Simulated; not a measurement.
# LaNbO4 (C2/c): the dielectric response by several routes

Wanted: ε∞ of LaNbO4 (C2/c) from perturbation theory, a sum over states and the RPA step of G0W0, with cost.

Calculated with an electronic-structure code; linear response on LDA, plane waves, PAW.

## 1. Set-up

It takes space group C2/c (No. 15, monoclinic). Conventional cell: a = 7.342 Å, b = 11.519 Å, c = 5.201 Å, α = 90.00°, β = 130.91°, γ = 90.00°. Nearest to La lie 8 O at 2.45 to 2.55 Å. Nearest to Nb lie 4 O at 1.85 to 1.91 Å. Nearest to O lie 1 Nb at 1.85 Å and 2 La at 2.45 to 2.52 Å. Nearest to O lie 2 Nb at 1.91 to 2.50 Å and 2 La at 2.49 to 2.55 Å. Farther neighbours and most contacts between anions are not listed.

Geometry: measured cell, ions relaxed with LDA. The runs that relaxed it are not among those shown. Spin-orbit coupling is left out unless a step names it. The default PAW set here is soft_2. Its files were made with PBE.

## 2. Response to a homogeneous field

ε∞ sets how strongly the crystal screens. Perturbation theory gives it with local fields and without a sum over empty bands.

This step: dielectric response by perturbation theory, LDA, plane waves, PAW.

Contents of input.yaml:

```yaml
crystal:
  lattice:
    - [3.6708003299, -5.7595, 0.0]
    - [3.6708003299, 5.7595, 0.0]
    - [-3.4059400324, 0.0, 3.931042379]
  atoms:
    - { symbol: La, position: [0.6299844719, 0.3700155281, 0.25] }
    - { symbol: La, position: [0.3700155281, 0.6299844719, 0.75] }
    - { symbol: Nb, position: [0.1021045416, 0.8978954584, 0.25] }
    - { symbol: Nb, position: [0.8978954584, 0.1021045416, 0.75] }
    - { symbol: O, position: [0.0552478889, 0.6492337013, 0.3415243402] }
    - { symbol: O, position: [0.3507662987, 0.9447521111, 0.1584756598] }
    - { symbol: O, position: [0.9447521111, 0.3507662987, 0.6584756598] }
    - { symbol: O, position: [0.6492337013, 0.0552478889, 0.8415243402] }
    - { symbol: O, position: [0.7953590848, 0.7316029856, 0.8130016407] }
    - { symbol: O, position: [0.2683970144, 0.2046409152, 0.6869983593] }
    - { symbol: O, position: [0.2046409152, 0.2683970144, 0.1869983593] }
    - { symbol: O, position: [0.7316029856, 0.7953590848, 0.3130016407] }
kpoints:
  mp_grid: { grid: [4, 4, 6] }
hamiltonian:
  xc: lda
scf:
  occupations: { method: fixed }
dielectric: {}
```

Launch:

```sh
> dft run input.yaml --threads 24 --pin off --max-ram 82944MiB --backend cuda --events-out ev --progress --plain --runs-dir out --devices 1 --max-vram 78GiB
```

Numbers of over 12 decimals in the logs are rounded to 6 here.

The log of the run:

```text
GPUs: using 1 of 1 available (devices: 1).
Engine: dft, aarch64-unknown-linux-gnu
Pseudopotentials: kind: paw
Pseudopotential: La, paw, valence charge 11, recommended cutoff 420 eV (normal), La.paw
Pseudopotential: Nb, paw, valence charge 13, recommended cutoff 420 eV (normal), Nb.paw
Pseudopotential: O, paw, valence charge 6, recommended cutoff 420 eV (normal), O.paw
Functional definition: SPW92
  exchange = slater_x
  correlation = pw_c
[...]
Crystal: 12 atoms, lattice volume = 166.220 Å³
Basis set: ecut = 420 eV, 3257 PW (Γ), exchange–correlation on 96×96×72 points (8 copies of the dense FFT grid, shifted against one another)
Bands: 60, of which v1, the nominal top of the filled ones, is band 48 counted from 1 (47 counted from 0)
Symmetry: 4 space group operations
k-points: 52 of 96 (irreducible under 1 space group operation, time reversal used)
Non-local potential: La, projectors of the file, l = 0: 3, l = 1: 2, l = 2: 2, l = 3: 3
Non-local potential: Nb, projectors of the file, l = 0: 3, l = 1: 2, l = 2: 2, l = 3: 1
Non-local potential: O, projectors of the file, l = 0: 2, l = 1: 2, l = 2: 1
PAW form: soft (Blöchl's): semilocal exchange-correlation on the pseudo side does not see the compensation charge
PAW frozen core: La, regenerated for the run's functional, and the local potential with it (the file was generated under x = pbe(κ = 0.804, μ = 0.219515), c = pbe(β = 0.066725))
PAW frozen core: Nb, regenerated for the run's functional, and the local potential with it (the file was generated under x = pbe(κ = 0.804, μ = 0.219515), c = pbe(β = 0.066725))
PAW frozen core: O, regenerated for the run's functional, and the local potential with it (the file was generated under x = pbe(κ = 0.804, μ = 0.219515), c = pbe(β = 0.066725))
PAW one-centre angular grid: La, 590 points (default); XC on 64 Gauss nodes
PAW one-centre angular grid: Nb, 590 points (default); XC on 64 Gauss nodes
PAW one-centre angular grid: O, 110 points (default); XC on 64 Gauss nodes
Initial density: superposition of atomic densities (neutral atoms: chi_scale 0, normalization atom), corrected by the library's trained network
Initial wavefunctions: pseudopotential atomic-orbital guess
[...]
Functional: x = slater, c = lda
SCF iter   1: F=—  HF=-25497.947173 eV  |F-HF|=—  |Δ(HF+E_count)|=         —  Δρ=1.75e-2  dr2=4.78e-1  ethr=1.77e-3  ⟨swp⟩=4.5  Hψ=10618  notcnv=0  defer=497
preconditioner: auto → Resta (q_TF=auto, 2.490 Å⁻¹)  ε∞=5.9  [insulator: Δε(μ)=3.434 eV  Ē_g=11.340 eV  n_scr=36 (ndim 8)  ℏωp=25.1 eV  f_vac=0.028  ε∞_Penn≈5.9]
SCF iter   2: F=—  HF=-25497.853361 eV  |F-HF|=—  |Δ(HF+E_count)|=   9.38e-2  Δρ=6.69e-3  dr2=5.16e-2  ethr=4.97e-4  ⟨swp⟩=2.6  Hψ=5675  notcnv=0  defer=506
SCF iter   3: F=—  HF=-25497.843383 eV  |F-HF|=—  |Δ(HF+E_count)|=   9.98e-3  Δρ=2.49e-3  dr2=6.32e-3  ethr=5.37e-5  ⟨swp⟩=2.1  Hψ=4063  notcnv=0  defer=519
SCF iter   4: F=—  HF=-25497.842102 eV  |F-HF|=—  |Δ(HF+E_count)|=   1.28e-3  Δρ=7.54e-4  dr2=9.39e-4  ethr=6.59e-6  ⟨swp⟩=2.9  Hψ=4062  notcnv=0  defer=520
SCF iter   5: F=—  HF=-25497.841849 eV  |F-HF|=—  |Δ(HF+E_count)|=   2.53e-4  Δρ=3.08e-4  dr2=1.60e-4  ethr=9.78e-7  ⟨swp⟩=2.0  Hψ=4365  notcnv=0  defer=520
SCF iter   6: F=—  HF=-25497.841831 eV  |F-HF|=—  |Δ(HF+E_count)|=   1.72e-5  Δρ=8.44e-5  dr2=1.38e-5  ethr=1.66e-7  ⟨swp⟩=2.0  Hψ=3857  notcnv=0  defer=488
[...]
SCF iter   8: F=—  HF=-25497.842035 eV  |F-HF|=—  |Δ(HF+E_count)|=   2.08e-7  Δρ=2.91e-6  dr2=2.03e-8  ethr=5.77e-10  ⟨swp⟩=2.3  Hψ=4711  notcnv=0  defer=463
SCF iter   9: F=—  HF=-25497.842035 eV  |F-HF|=—  |Δ(HF+E_count)|=   6.89e-9  Δρ=7.66e-7  dr2=1.22e-9  ethr=2.11e-11  ⟨swp⟩=2.2  Hψ=4708  notcnv=0  defer=463
SCF iter  10: F=-25497.842035 eV  HF=-25497.842035 eV  |F-HF|=3.64e-11  |Δ(HF+E_count)|=  1.93e-10  Δρ=2.04e-7  dr2=9.54e-11  ethr=1.00e-12  ⟨swp⟩=13.2  Hψ=15368  notcnv=0
SCF 1 converged in 10 iterations: F = -25497.842035 eV  dr2 = 9.54e-11
  greatest PAW one-centre occupation: 0.997 electrons in one spin orbital (limit 2), on the Nb atom at site 3 (counted from 0), in its partial waves of l = 0
the response reads at least the filled bands of the reference SCF and the lowest empty band at each k-point, and that SCF's band table does not vouch for those bands. The notice of the band table in this run's record says why
[...]
NSCF: frozen V_eff on 1 k-points
[...]
NSCF: frozen V_eff on 1 k-points
[...]
NSCF: frozen V_eff on 1 k-points
[...]
NSCF: frozen V_eff on 1 k-points
[...]
DFPT response loops at Γ: preconditioner auto → Resta (q_TF=auto, 2.490 Å⁻¹)  ε∞=4.0 (no band partly filled); β = 1.00, the filter's whole step (`scf.mixing.beta` (0.50) is not read by the response loops at its default; to damp them type it under 1.00, their step now; it binds the ground state too); Broyden in place of MSR1
SCF converged after 10 iterations
Free energy (F): -25497.842035 eV
Harris-Foulkes:  -25497.842035 eV  (|F-HF|=3.64e-11)
Internal energy: -25497.842035 eV  (E = F + TS)
E sigma→0 (E₀):  -25497.842035 eV
Fermi energy:    8.625206 eV
--- Per-component energies (eV) ---
  E_band       = -379.800082
  E_kinetic    = 2565.125387
  E_local      = -5495.328082  (includes V_loc(G=0)·N_el)
  E_nonlocal   = 839.084900
  E_hartree    = 1913.188071
  E_xc         = -1206.189844
  E_vxc        = -1466.594664  (∫ρ·V_xc dr)
  E_paw        = -17593.014155  (= ΣΔE_a)
  E_vpaw       = -648.483769  (= ΣTr[D̂ρ^β])
  E_aug_tail   = 0.019867  (compensation charges beyond the density's cutoff)
  E_ewald      = -6523.000373
  E_core_change = 2.272193  (= ΣΔE_core)
  E_smearing   = -0.000000  (= −TS)
  E_closure    = -0.000000  (closes the sum)
  Σ components = -25497.842035   (vs F -25497.842035, Δ=0.00e0)
--- Band table (eV; the first three rows and the last of 52) ---
  k-point 0: bands = [... 44 lower, 8.0311, 8.0916, 8.3170, 8.6252, 12.6346, 12.6821, 12.9322, 13.1954, ... 8 higher]
  k-point 1: bands = [... 44 lower, 8.0572, 8.1450, 8.3631, 8.3794, 12.5400, 12.7576, 13.0912, 13.1696, ... 8 higher]
  k-point 2: bands = [... 44 lower, 7.8914, 7.9072, 8.2274, 8.2757, 12.3645, 12.6737, 13.0550, 13.1087, ... 8 higher]
  k-point 51: bands = [... 44 lower, 8.1825, 8.1825, 8.2900, 8.2900, 12.5687, 12.5687, 13.1123, 13.1123, ... 8 higher]
--- Dielectric response (ions clamped): 3 representative field directions + reference, on 52 of 96 k-points (Σ response iterations 31) ---
  k mesh reduced under 1 symmetry operation, with k and −k counted as one. Each operation leaves every solved perturbation unchanged. A smaller set is not considered because the run solves the response to a homogeneous field
  ε∞ (high-frequency dielectric tensor):
        4.998941     0.000000    -0.199071
        0.000000     4.622574    -0.000000
       -0.199071    -0.000000     4.878623
  Born effective charges Z* (e; rows j = field, columns β = displacement):
    site 0:
         4.86465    0.00000    0.04898
        -0.00000    4.31833   -0.00000
         0.52324   -0.00000    4.60991
    site 1:
         4.86465    0.00000    0.04898
        -0.00000    4.31833   -0.00000
         0.52324   -0.00000    4.60991
    site 2:
         5.59099    0.00000   -0.67107
        -0.00000    5.05908   -0.00000
        -1.16132   -0.00000    5.46858
    site 3:
         5.59099    0.00000   -0.67107
        -0.00000    5.05908   -0.00000
        -1.16132   -0.00000    5.46858
    site 4:
        -3.45056   -1.09583    0.42126
        -1.00085   -2.57455    0.67193
         0.45500    0.60628   -1.42623
    site 5:
        -3.45056    1.09583    0.42126
         1.00085   -2.57455   -0.67193
         0.45500   -0.60628   -1.42623
    site 6:
        -3.45056   -1.09583    0.42126
        -1.00085   -2.57455    0.67193
         0.45500    0.60628   -1.42623
    site 7:
        -3.45056    1.09583    0.42126
         1.00085   -2.57455   -0.67193
         0.45500   -0.60628   -1.42623
    site 8:
        -1.77726    0.00598   -0.11021
         0.11065   -2.11415    0.68003
        -0.13596    0.68774   -3.61301
    site 9:
        -1.77726   -0.00598   -0.11021
        -0.11065   -2.11415   -0.68003
        -0.13596   -0.68774   -3.61301
    site 10:
        -1.77726    0.00598   -0.11021
         0.11065   -2.11415    0.68003
        -0.13596    0.68774   -3.61301
    site 11:
        -1.77726   -0.00598   -0.11021
        -0.11065   -2.11415   -0.68003
        -0.13596   -0.68774   -3.61301
  Z* charge neutrality: 1.620e-5 e pre-enforcement
  k-mesh period / interband length: 25.2 Å / 1.16 Å = 21.78 at k = (-0.5000, -0.5000, 0.0000), direct gap 3.820 eV — 14 or more, which is no proof of convergence
```

Wall time 8.4 s (1 × NVIDIA GB200 (shared by 2 runs) with 24 threads of Arm Neoverse V2, shared host); peak memory 2.4 GiB.

One over ε∞ averages 0.21, somewhat under the quarter of exact exchange in PBE0.

High-frequency dielectric tensor:

```
 5.00  0.00 -0.20
 0.00  4.62  0.00
-0.20  0.00  4.88
```

Born effective charge (e), principal values of the symmetric part by kind of site:

```
atom  atoms with these values    low  middle   high   mean
 La1                        2   4.32    4.42   5.05   4.60
 Nb3                        2   4.61    5.06   6.45   5.37
  O5                        4  -4.33   -1.98  -1.14  -2.48
  O9                        4  -3.89   -1.85  -1.77  -2.50
```

In full for La1:

```
4.86 0.00 0.05
0.00 4.32 0.00
0.52 0.00 4.61
```

## 3. Independent-particle spectrum

The independent-particle spectrum shows where the oscillator strength lies, before excitons and local fields.

This step: independent-particle optics on LDA, plane waves, PAW.

input.yaml: that of step 2 with these lines changed.

```diff
@@ -19,3 +19,3 @@
 kpoints:
-  mp_grid: { grid: [4, 4, 6] }
+  mp_grid: { grid: [6, 6, 6] }
 hamiltonian:
@@ -24,2 +24,4 @@
   occupations: { method: fixed }
-dielectric: {}
+  n_extra_bands: 113
+output:
+  optics: { e_range: [0, 25], de: 0.1, sigma: 0.2 }
```

The log of the run:

```text
[...]
GPUs: using 1 of 1 available (devices: 1).
[...]
concurrent solve slots: 23 of 24 are kept, ahead of what memory takes: no pass of the eigensolver takes more rounds on 23
[...]
Crystal: 12 atoms, lattice volume = 166.220 Å³
Basis set: ecut = 420 eV, 3257 PW (Γ)
Bands: 161, of which v1, the nominal top of the filled ones, is band 48 counted from 1 (47 counted from 0)
Symmetry: 4 space group operations
[...]
k-points: 68 of 216
[...]
SCF iter   1: F=—  HF=-25497.948214 eV  |F-HF|=—  |Δ(HF+E_count)|=         —  Δρ=1.75e-2  dr2=4.76e-1  ethr=1.77e-3  ⟨swp⟩=4.0  Hψ=37404  notcnv=0  defer=7417
[...]
SCF iter   6: F=—  HF=-25497.842307 eV  |F-HF|=—  |Δ(HF+E_count)|=   2.99e-4  Δρ=8.62e-5  dr2=6.09e-6  ethr=3.91e-7  ⟨swp⟩=2.0  Hψ=5164  notcnv=0  defer=7400
[...]
SCF iter   9: F=—  HF=-25497.842497 eV  |F-HF|=—  |Δ(HF+E_count)|=   3.56e-9  Δρ=4.39e-7  dr2=2.84e-10  ethr=4.85e-12  ⟨swp⟩=2.0  Hψ=6536  notcnv=0  defer=7398
[...]
SCF iter  11: F=-25497.842497 eV  HF=-25497.842497 eV  |F-HF|=3.64e-12  |Δ(HF+E_count)|=  3.64e-12  Δρ=1.71e-8  dr2=4.09e-13  ethr=1.00e-12  ⟨swp⟩=12.3  Hψ=81795  notcnv=0
SCF 1 converged in 11 iterations: F = -25497.842497 eV  dr2 = 4.09e-13
[...]
SCF converged after 11 iterations
[...]
k-point 1: bands = [... 44 lower, 8.0572, 8.1450, 8.3631, 8.3794, 12.5400, 12.7576, 13.0912, 13.1696, ... 11 higher]
  k-point 2: bands = [... 44 lower, 7.8914, 7.9072, 8.2274, 8.2757, 12.3645, 12.6737, 13.0550, 13.1087, ... 11 higher]
  k-point 67: bands = [... 44 lower, 8.1825, 8.1825, 8.2901, 8.2901, 12.5687, 12.5687, 13.1123, 13.1123, ... 11 higher]
```

Wall time 9.4 s (1 × NVIDIA GB200 (shared by 2 runs) with 24 threads); peak memory 6.2 GiB; 85 s of CPU time.

Numbers from this step:

```yaml
eps_infinity_without_local_fields_xx_yy_zz: 5.502, 5.114, 5.401
electrons_in_the_f_sum_xx_yy_zz: 71.63, 71.68, 71.83
bands_in_the_explicit_sum_the_static_value_is_completed_to_all_bands: 161
```

The sum gives ε∞ = 5.50, 5.11 and 5.40 without local fields.

The ε₂ has structure finer than the step of the table below, so its rows give means over 1 eV, whole bins alone (the curve runs from 0 to 25 eV). Peaks (eV: height): xx 4.8: 7.07, 8.3: 7.98, 19.9: 2.45; yy 5.0: 5.88, 8.6: 6.94, 21.0: 2.60; zz 5.3: 6.91, 7.9: 7.86, 19.6: 2.50.

Independent particles, no local fields, Gaussian width 0.2 eV. ε₂ against photon energy; means over each step:

```
photon energy (eV)      xx     yy      zz
                 3  8.3e-5      0  5.0e-4
                 4    1.59  0.686    1.50
                 5    6.21   5.16    5.65
                 6    5.41   4.83    5.37
                 7    5.57   5.37    6.52
                 8    7.35   6.13    7.33
                 9    6.52   6.46    5.06
                10    4.46   4.64    4.06
                11    2.63   3.01    2.73
                12    1.54   1.77    1.67
                13   0.979   1.21    1.14
                14    1.04  0.912   0.897
                15    1.04  0.907   0.933
                16    1.02   1.06    1.10
                17    1.28   1.46    1.34
                18    1.70   1.64    1.84
                19    1.81   1.73    2.18
                20    2.30   2.25    2.36
                21    1.90   2.36    1.93
                22    1.95   2.30    2.05
                23    1.68   1.25    1.54
                24   0.886  0.912   0.869
```

(Continued in part 2 of 2.)

[Paths, hosts, dates, memory and timing lines, banners, echoed tables and standing remarks are left out of the program output.]

[Logs are printed without paths, hosts, clocks, repeated set-up lines and the standing remarks that a program may print on its own settings, such as how far it seeks lower states.]

[Runs of the session that timed out or met a known fault of the program may be left out.]

[Cells called generated may have been cut or substituted from an entry of the Crystallography Open Database or the Materials Project.]

[Hosts, paths, dates, database ids (printed as entryN), source tags and the programs' standing remarks are cut or masked in the printed files.]
